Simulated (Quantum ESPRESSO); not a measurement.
# ZnSe (Stilleite) under biaxial strain, [111] free

How do the gap, the valleys and the masses of ZnSe (Stilleite) change in a film strained to its substrate, grown along [111]? The cell was relaxed beforehand at this level; its volume lies 3.3 % over that of the starting entry.

Program: Quantum ESPRESSO 7.5. Level of theory: DFT PBE, scalar-relativistic, plane waves, PseudoDojo norm-conserving pseudopotentials, table sr-pbe-0.4.1-standard. Results are calculated unless marked as measured.

## 1. The structure

The structure is cubic, space group F-43m (No. 216). Conventional cell: a = 5.729 Å, b = 5.729 Å, c = 5.729 Å, α = 90.00°, β = 90.00°, γ = 90.00°. Nearest to Zn lie 4 Se at 2.48 Å. Se has 4 Zn at 2.48 Å nearest. Farther neighbours and most contacts between anions are not listed.

## 2. Ground state

The ground state of the cell from which the strained cells are made.

The input, scf.in:

```
&control
   calculation = 'scf'
   prefix = 'x'
   outdir = './tmp'
   pseudo_dir = './pseudo'
   tprnfor = .true.
   tstress = .true.
/
&system
   ibrav = 0
   nat = 2
   ntyp = 2
   ecutwfc = 86.0
   occupations = 'fixed'
   nbnd = 20
/
&electrons
   conv_thr = 1.0d-12
   mixing_beta = 0.7
   electron_maxstep = 100
/
ATOMIC_SPECIES
 Zn     65.3800  Zn.upf
 Se     78.9710  Se.upf
CELL_PARAMETERS angstrom
     0.000000000    2.864682497    2.864682497
     2.864682497    0.000000000    2.864682497
     2.864682497    2.864682497    0.000000000
ATOMIC_POSITIONS crystal
 Zn     0.000000000   0.000000000   0.000000000
 Se     0.750000000   0.750000000   0.750000000
K_POINTS automatic
 6 6 6 0 0 0
```

The run is started by

```console
OMP_NUM_THREADS=1 mpirun -n 4 pw.x -nk 4 -in scf.in > scf.out
```

What it wrote:

```text
Program PWSCF v.7.5

     This program is part of the open-source Quantum ESPRESSO suite
     for quantum simulation of materials; please cite
         "P. Giannozzi et al., J. Phys.:Condens. Matter 21 395502 (2009);
         "P. Giannozzi et al., J. Phys.:Condens. Matter 29 465901 (2017);
         "P. Giannozzi et al., J. Chem. Phys. 152 154105 (2020);
     in publications or presentations arising from this work. More details at

     Message from routine setup:
[...]
Total force =     0.000000     Total SCF correction =     0.000000

     Computing stress (Cartesian axis) and pressure

          total   stress  (Ry/bohr**3)                   (kbar)     P=        0.10
   0.00000066  -0.00000000  -0.00000000            0.10       -0.00       -0.00
  -0.00000000   0.00000066  -0.00000000           -0.00        0.10       -0.00
  -0.00000000  -0.00000000   0.00000066           -0.00       -0.00        0.10

     Writing all to output data dir ./tmp/x.save/ :
     XML data file, charge density, pseudopotentials, collected wavefunctions

   JOB DONE.
[key lines of the parts left out:]
!    total energy              =    -660.66033097 Ry
convergence has been achieved in  10 iterations
```

Run time: 6.5 s. Hardware: 4 MPI ranks of Arm Neoverse V2, shared host; peak memory 0.08 GiB.

This step gave:

```
free energy                  : -8988.7417 eV
energy per atom              : -4494.3709 eV
volume per atom              : 23.51 Å³
pressure                     : 0.01 GPa
gap on the ground-state mesh : 1.159 eV
```

At this level the gap is 1.16 eV on the k-mesh of the self-consistent run, which can miss the band edges.

## 3. Cell, strain +0 %

The unstrained member of the series.

scf.in: that of step 2 with these lines changed.

```diff
@@ -13,7 +13,8 @@
    ecutwfc = 86.0
-   occupations = 'fixed'
-   nbnd = 20
+   occupations = 'smearing'
+   smearing = 'gaussian'
+   degauss = 0.001
 /
 &electrons
-   conv_thr = 1.0d-12
+   conv_thr = 1.0d-10
    mixing_beta = 0.7
```

What it wrote:

```text
[banner, memory and clock lines left out]
Program PWSCF v.7.5

     Message from routine setup:
     using ibrav=0 with symmetry is DISCOURAGED, use correct ibrav instead

     G-vector sticks info

     bravais-lattice index     =            0
     lattice parameter (alat)  =       7.6558  a.u.
     unit-cell volume          =     317.2898 (a.u.)^3
     number of atoms/cell      =            2
     number of atomic types    =            2
[...]
atom    2 type  2   force =     0.00000000   -0.00000000    0.00000000

     Total force =     0.000000     Total SCF correction =     0.000000

     Computing stress (Cartesian axis) and pressure

          total   stress  (Ry/bohr**3)                   (kbar)     P=        0.10
[...]
-0.00000000   0.00000069  -0.00000000           -0.00        0.10       -0.00
   0.00000000  -0.00000000   0.00000069            0.00       -0.00        0.10

     XML data file, charge density, pseudopotentials, collected wavefunctions
[key lines of the parts left out:]
!    total energy              =    -660.66033097 Ry
the Fermi energy is     8.4032 ev
convergence has been achieved in  10 iterations
```

Wall time 7 s (4 MPI ranks); peak memory 0.08 GiB; 28 s of CPU time.

The pressure is 0.01 GPa.

The run ends at a pressure of 0.01 GPa.

## 4. Band edges, strain +0 %

The curvature is taken from levels at small steps around each extremum, in 13 directions and at two step lengths.

The input, bands.in:

```
&control
  verbosity = 'high'
   calculation = 'bands'
   prefix = 'x'
   outdir = './tmp'
   pseudo_dir = './pseudo'
/
&system
  nbnd = 26
   ibrav = 0
   nat = 2
   ntyp = 2
   ecutwfc = 86.0
   occupations = 'smearing'
   smearing = 'gaussian'
   degauss = 0.001
/
&electrons
  diago_full_acc = .true.
  diago_thr_init = 1.0d-9
   conv_thr = 1.0d-10
   mixing_beta = 0.7
   electron_maxstep = 100
/
ATOMIC_SPECIES
 Zn     65.3800  Zn.upf
 Se     78.9710  Se.upf
CELL_PARAMETERS angstrom
     0.000000000    2.864682497    2.864682497
     2.864682497    0.000000000    2.864682497
     2.864682497    2.864682497    0.000000000
ATOMIC_POSITIONS crystal
 Zn     0.000000000   0.000000000   0.000000000
 Se     0.750000000   0.750000000   0.750000000
K_POINTS crystal
 106
   0.000000000  0.000000000  0.000000000 1
   0.000000000  0.003647427  0.003647427 1
   0.003647427  0.000000000  0.003647427 1
   0.003647427  0.003647427  0.000000000 1
   0.002579120  0.002579120  0.005158241 1
  -0.002579120  0.002579120  0.000000000 1
   0.002579120  0.005158241  0.002579120 1
  -0.002579120  0.000000000  0.002579120 1
      [... 98 more points cut here ...]
```

The run is started by

```console
OMP_NUM_THREADS=1 mpirun -n 4 pw.x -nk 4 -in bands.in > bands.out
```

What it wrote:

```text
[banner, memory and clock lines left out]
Program PWSCF v.7.5

     Atomic positions and unit cell read from directory:
     ./tmp/x.save/

     Message from routine setup:
     using ibrav=0 with symmetry is DISCOURAGED, use correct ibrav instead

     G-vector sticks info

     bravais-lattice index     =            0
     lattice parameter (alat)  =       7.6558  a.u.
     unit-cell volume          =     317.2898 (a.u.)^3
     number of atoms/cell      =            2
     number of atomic types    =            2
     number of electrons       =        36.00
[...]
k = 0.0052-0.0000 0.0000 (  4279 PWs)   bands (ev):

[...]
19.3177  20.8956

          k =-0.0000 0.0052 0.0000 (  4279 PWs)   bands (ev):

[...]
19.3177  20.8956

          k = 0.0000-0.0000 0.0052 (  4279 PWs)   bands (ev):

[...]
19.3177  20.8956

     [... levels at further points cut ...]
          k = 0.0112-0.0112-0.0112 (  4279 PWs)   bands (ev):

[...]
-38.9418  -5.1569   1.4645   1.4647   1.4647   1.8031   1.8031   7.8557
     7.8943   7.8943   9.0932  13.7152  13.7237  13.7237  17.7320  19.2921
    19.2921  20.8764

     XML data file, pseudopotentials, collected wavefunctions
```

It took 22 s on 4 MPI ranks; peak memory 0.08 GiB; 88 s of CPU time.

Principal masses from central differences at 0.008 and 0.03 1/Å; none where several bands meet, where no mass tensor could be fitted or where the gap at the point is too small for a parabola; 0.04 and 0.08 1/Å away from Γ, extrapolated to zero step, since the plane-wave count jumps with k. Band extrema:

```tsv
band	point	k1	k2	k3	valleys in the zone	degeneracy	E - E_VBM (eV)	direct gap there (eV)	m1 (m_e)	m2 (m_e)	m3 (m_e)	DOS mass of one valley (m_e)	conductivity mass (m_e)	non-parabolicity (1/eV)
conduction	Γ	0	0	0	1	1	1.159	1.159	0.0897	0.0897	0.0897	0.0897	0.0897	0.88
valence	Γ	0	0	0	1	3	0	1.159	-	-	-	-	-	-
```

The gap is 1.159 eV. Spin–orbit coupling, left out, would remix the top valence bands.

## 5. Cell, strain -0.5 %

The strain in the plane is imposed. The free axis is adjusted in a few runs until its stress vanishes, with the ions relaxed where symmetry leaves them free; the last run is shown.

The cell differs from the one that the last finished run ended in (α 60.0 → 59.6°, β 60.0 → 59.6°, γ 60.0 → 59.6°; other edges change by under 0.2 %).

The input, relax.in:

```
&control
   calculation = 'relax'
   prefix = 'x'
   outdir = './tmp'
   pseudo_dir = './pseudo'
   tprnfor = .true.
   tstress = .true.
   forc_conv_thr = 1.5d-04
   etot_conv_thr = 1.0d-06
   nstep = 40
/
&system
   ibrav = 0
   nat = 2
   ntyp = 2
   ecutwfc = 86.0
   occupations = 'smearing'
   smearing = 'gaussian'
   degauss = 0.001
/
&electrons
   conv_thr = 1.0d-10
   mixing_beta = 0.7
   electron_maxstep = 100
/
&ions
/
ATOMIC_SPECIES
 Zn     65.3800  Zn.upf
 Se     78.9710  Se.upf
CELL_PARAMETERS angstrom
     0.015583873    2.865942957    2.865942957
     2.865942957    0.015583873    2.865942957
     2.865942957    2.865942957    0.015583873
ATOMIC_POSITIONS crystal
 Zn     0.000000000   0.000000000   0.000000000
 Se     0.750000000   0.750000000   0.750000000
K_POINTS automatic
 6 6 6 0 0 0
```

The run is started by

```console
OMP_NUM_THREADS=1 mpirun -n 4 pw.x -nk 4 -in relax.in > relax.out
```

What it wrote:

```text
[banner, memory and clock lines left out]
Program PWSCF v.7.5

     Message from routine setup:
     using ibrav=0 with symmetry is DISCOURAGED, use correct ibrav instead

     G-vector sticks info

     bravais-lattice index     =            0
     lattice parameter (alat)  =       7.6592  a.u.
     unit-cell volume          =     315.1174 (a.u.)^3
     number of atoms/cell      =            2
     number of atomic types    =            2
[...]
bfgs converged in   5 scf cycles and   4 bfgs steps
     (criteria: energy <  1.0E-06 Ry, force <  1.5E-04 Ry/Bohr)

     End of BFGS Geometry Optimization

     Final energy             =    -660.6602632917 Ry

     File ./tmp/x.bfgs deleted, as requested
Begin final coordinates

ATOMIC_POSITIONS (crystal)
Zn              -0.0004468944       -0.0004468944       -0.0004468944
Se               0.7504468944        0.7504468944        0.7504468944
End final coordinates

     XML data file, charge density, pseudopotentials, collected wavefunctions
[key lines of the parts left out:]
!    total energy              =    -660.66026329 Ry
the Fermi energy is     8.5481 ev
convergence has been achieved in   5 iterations
```

Wall time 38 s (4 MPI ranks); peak memory 0.17 GiB; 2.5 min of CPU time.

No atom moved by 0.005 Å in the relaxation.

With a free strain of +0.32 %, built into this cell, the stress on the free axis is gone.

## 6. Band edges, strain -0.5 %

The input, bands.in:

```
&control
  verbosity = 'high'
   calculation = 'bands'
   prefix = 'x'
   outdir = './tmp'
   pseudo_dir = './pseudo'
/
&system
  nbnd = 26
   ibrav = 0
   nat = 2
   ntyp = 2
   ecutwfc = 86.0
   occupations = 'smearing'
   smearing = 'gaussian'
   degauss = 0.001
/
&electrons
  diago_full_acc = .true.
  diago_thr_init = 1.0d-9
   conv_thr = 1.0d-10
   mixing_beta = 0.7
   electron_maxstep = 100
/
ATOMIC_SPECIES
 Zn     65.3800  Zn.upf
 Se     78.9710  Se.upf
CELL_PARAMETERS angstrom
     0.015583873    2.865942957    2.865942957
     2.865942957    0.015583873    2.865942957
     2.865942957    2.865942957    0.015583873
ATOMIC_POSITIONS crystal
 Zn    -0.000446894  -0.000446894  -0.000446894
 Se     0.750446894   0.750446894   0.750446894
K_POINTS crystal
 106
   0.000000000  0.000000000  0.000000000 1
   0.000019842  0.003649032  0.003649032 1
   0.003649032  0.000019842  0.003649032 1
   0.003649032  0.003649032  0.000019842 1
   0.002594286  0.002594286  0.005160510 1
  -0.002566225  0.002566225  0.000000000 1
   0.002594286  0.005160510  0.002594286 1
  -0.002566225  0.000000000  0.002566225 1
      [... 98 more points cut here ...]
```

The run is started by

```console
OMP_NUM_THREADS=1 mpirun -n 4 pw.x -nk 4 -in bands.in > bands.out
```

What it wrote:

```text
[banner, memory and clock lines left out]
Program PWSCF v.7.5

     Atomic positions and unit cell read from directory:
     ./tmp/x.save/

     Message from routine setup:
     using ibrav=0 with symmetry is DISCOURAGED, use correct ibrav instead

     G-vector sticks info

     bravais-lattice index     =            0
     lattice parameter (alat)  =       7.6592  a.u.
     unit-cell volume          =     315.1174 (a.u.)^3
     number of atoms/cell      =            2
     number of atomic types    =            2
     number of electrons       =        36.00
[...]
k = 0.0052-0.0000-0.0000 (  4279 PWs)   bands (ev):

[...]
19.4347  20.9946

          k =-0.0000 0.0052-0.0000 (  4279 PWs)   bands (ev):

[...]
19.4347  20.9946

          k =-0.0000-0.0000 0.0052 (  4279 PWs)   bands (ev):

[...]
19.4347  20.9946

     [... levels at further points cut ...]
          k = 0.0112-0.0112-0.0112 (  4279 PWs)   bands (ev):

[...]
-38.8537  -5.0969   1.5425   1.5456   1.5457   1.8891   1.8891   7.9547
     7.9841   8.0114   9.2205  13.7620  13.8483  13.8562  17.8614  19.4081
    19.4093  20.9992

     XML data file, pseudopotentials, collected wavefunctions
```

Elapsed: 22 s, on 4 MPI ranks; peak memory 0.17 GiB; 87 s of CPU time.

Principal masses from central differences at 0.008 and 0.03 1/Å; none where several bands meet, where no mass tensor could be fitted or where the gap at the point is too small for a parabola; 0.04 and 0.08 1/Å away from Γ, extrapolated to zero step, since the plane-wave count jumps with k. Band extrema:

```tsv
band	point	k1	k2	k3	valleys in the zone	degeneracy	E - E_VBM (eV)	direct gap there (eV)	m1 (m_e)	m2 (m_e)	m3 (m_e)	DOS mass of one valley (m_e)	conductivity mass (m_e)	non-parabolicity (1/eV)
conduction	Γ	0	0	0	1	1	1.17	1.17	0.0904	0.0914	0.0914	0.0911	0.0911	0.86
valence	Γ	0	0	0	1	2	0	1.17	-	-	-	-	-	-
```

The gap is 1.170 eV, +11 meV against the first member of the series.

## 7. Cell, strain +0.5 %

The cell differs from the one that the last finished run ended in (α 59.6 → 60.4°, β 59.6 → 60.4°, γ 59.6 → 60.4°; other edges change by under 0.2 %).

relax.in: that of step 5 with these lines changed.

```diff
@@ -31,5 +31,5 @@
 CELL_PARAMETERS angstrom
-     0.015583873    2.865942957    2.865942957
-     2.865942957    0.015583873    2.865942957
-     2.865942957    2.865942957    0.015583873
+    -0.015329234    2.863676675    2.863676675
+     2.863676675   -0.015329234    2.863676675
+     2.863676675    2.863676675   -0.015329234
 ATOMIC_POSITIONS crystal
```

The run is started by

```console
OMP_NUM_THREADS=1 mpirun -n 4 pw.x -nk 4 -in relax.in > relax.out
```

What it wrote:

```text
[banner, memory and clock lines left out]
Program PWSCF v.7.5

     Message from routine setup:
     using ibrav=0 with symmetry is DISCOURAGED, use correct ibrav instead

     G-vector sticks info

     bravais-lattice index     =            0
     lattice parameter (alat)  =       7.6532  a.u.
     unit-cell volume          =     319.5006 (a.u.)^3
     number of atoms/cell      =            2
     number of atomic types    =            2
[...]
bfgs converged in   5 scf cycles and   4 bfgs steps
     (criteria: energy <  1.0E-06 Ry, force <  1.5E-04 Ry/Bohr)

     End of BFGS Geometry Optimization

     Final energy             =    -660.6602694516 Ry

     File ./tmp/x.bfgs deleted, as requested
Begin final coordinates

ATOMIC_POSITIONS (crystal)
Zn               0.0004255082        0.0004255082        0.0004255082
Se               0.7495744918        0.7495744918        0.7495744918
End final coordinates

     XML data file, charge density, pseudopotentials, collected wavefunctions
[key lines of the parts left out:]
!    total energy              =    -660.66026945 Ry
the Fermi energy is     8.2607 ev
convergence has been achieved in   5 iterations
```

Run time: 38 s. Hardware: 4 MPI ranks; peak memory 0.17 GiB; 2.5 min of CPU time.

No atom moved by 0.005 Å in the relaxation.

With a free strain of -0.30 %, built into this cell, the stress on the free axis is gone.

## 8. Band edges, strain +0.5 %

The input, bands.in:

```
&control
  verbosity = 'high'
   calculation = 'bands'
   prefix = 'x'
   outdir = './tmp'
   pseudo_dir = './pseudo'
/
&system
  nbnd = 26
   ibrav = 0
   nat = 2
   ntyp = 2
   ecutwfc = 86.0
   occupations = 'smearing'
   smearing = 'gaussian'
   degauss = 0.001
/
&electrons
  diago_full_acc = .true.
  diago_thr_init = 1.0d-9
   conv_thr = 1.0d-10
   mixing_beta = 0.7
   electron_maxstep = 100
/
ATOMIC_SPECIES
 Zn     65.3800  Zn.upf
 Se     78.9710  Se.upf
CELL_PARAMETERS angstrom
    -0.015329234    2.863676675    2.863676675
     2.863676675   -0.015329234    2.863676675
     2.863676675    2.863676675   -0.015329234
ATOMIC_POSITIONS crystal
 Zn     0.000425508   0.000425508   0.000425508
 Se     0.749574492   0.749574492   0.749574492
K_POINTS crystal
 106
   0.000000000  0.000000000  0.000000000 1
  -0.000019518  0.003646146  0.003646146 1
   0.003646146 -0.000019518  0.003646146 1
   0.003646146  0.003646146 -0.000019518 1
   0.002564414  0.002564414  0.005156430 1
  -0.002592016  0.002592016  0.000000000 1
   0.002564414  0.005156430  0.002564414 1
  -0.002592016  0.000000000  0.002592016 1
      [... 98 more points cut here ...]
```

The run is started by

```console
OMP_NUM_THREADS=1 mpirun -n 4 pw.x -nk 4 -in bands.in > bands.out
```

What it wrote:

```text
[banner, memory and clock lines left out]
Program PWSCF v.7.5

     Atomic positions and unit cell read from directory:
     ./tmp/x.save/

     Message from routine setup:
     using ibrav=0 with symmetry is DISCOURAGED, use correct ibrav instead

     G-vector sticks info

     bravais-lattice index     =            0
     lattice parameter (alat)  =       7.6532  a.u.
     unit-cell volume          =     319.5006 (a.u.)^3
     number of atoms/cell      =            2
     number of atomic types    =            2
     number of electrons       =        36.00
[...]
k = 0.0052-0.0000-0.0000 (  4285 PWs)   bands (ev):

[...]
19.2009  20.7667

          k =-0.0000 0.0052-0.0000 (  4285 PWs)   bands (ev):

[...]
19.2009  20.7667

          k =-0.0000-0.0000 0.0052 (  4285 PWs)   bands (ev):

[...]
19.2009  20.7667

     [... levels at further points cut ...]
          k = 0.0112-0.0112-0.0112 (  4285 PWs)   bands (ev):

[...]
-39.0293  -5.2169   1.3832   1.3834   1.3859   1.7165   1.7165   7.7413
     7.7782   7.8176   8.9639  13.5851  13.5925  13.6845  17.6034  19.1750
    19.1762  20.7500

     XML data file, pseudopotentials, collected wavefunctions
```

Wall time 22 s (4 MPI ranks); peak memory 0.17 GiB; 89 s of CPU time.

Principal masses from central differences at 0.008 and 0.03 1/Å; none where several bands meet, where no mass tensor could be fitted or where the gap at the point is too small for a parabola; 0.04 and 0.08 1/Å away from Γ, extrapolated to zero step, since the plane-wave count jumps with k; none for the valence maximum, since another band lies close below it and the curvature changes within a few kT or between the two step lengths. Band extrema:

```tsv
band	point	k1	k2	k3	valleys in the zone	degeneracy	E - E_VBM (eV)	direct gap there (eV)	m1 (m_e)	m2 (m_e)	m3 (m_e)	DOS mass of one valley (m_e)	conductivity mass (m_e)	non-parabolicity (1/eV)
conduction	Γ	0	0	0	1	1	1.104	1.104	0.0881	0.0881	0.0888	0.0883	0.0883	0.9
valence	Γ	0	0	0	1	1	0	1.104	-	-	-	-	-	-
```

The gap is 1.104 eV, -55 meV against the first member of the series.

(Part 1 of 3 ends here.)

[Launcher and loader lines and one remark on files are left out of these logs.]

[Logs are printed without paths, hosts, clocks, repeated set-up lines and the standing remarks that a program may print on its own settings, such as how far it seeks lower states.]

[Hosts, paths, dates, database ids (printed as entryN), source tags and the programs' standing remarks are cut or masked in the printed files.]
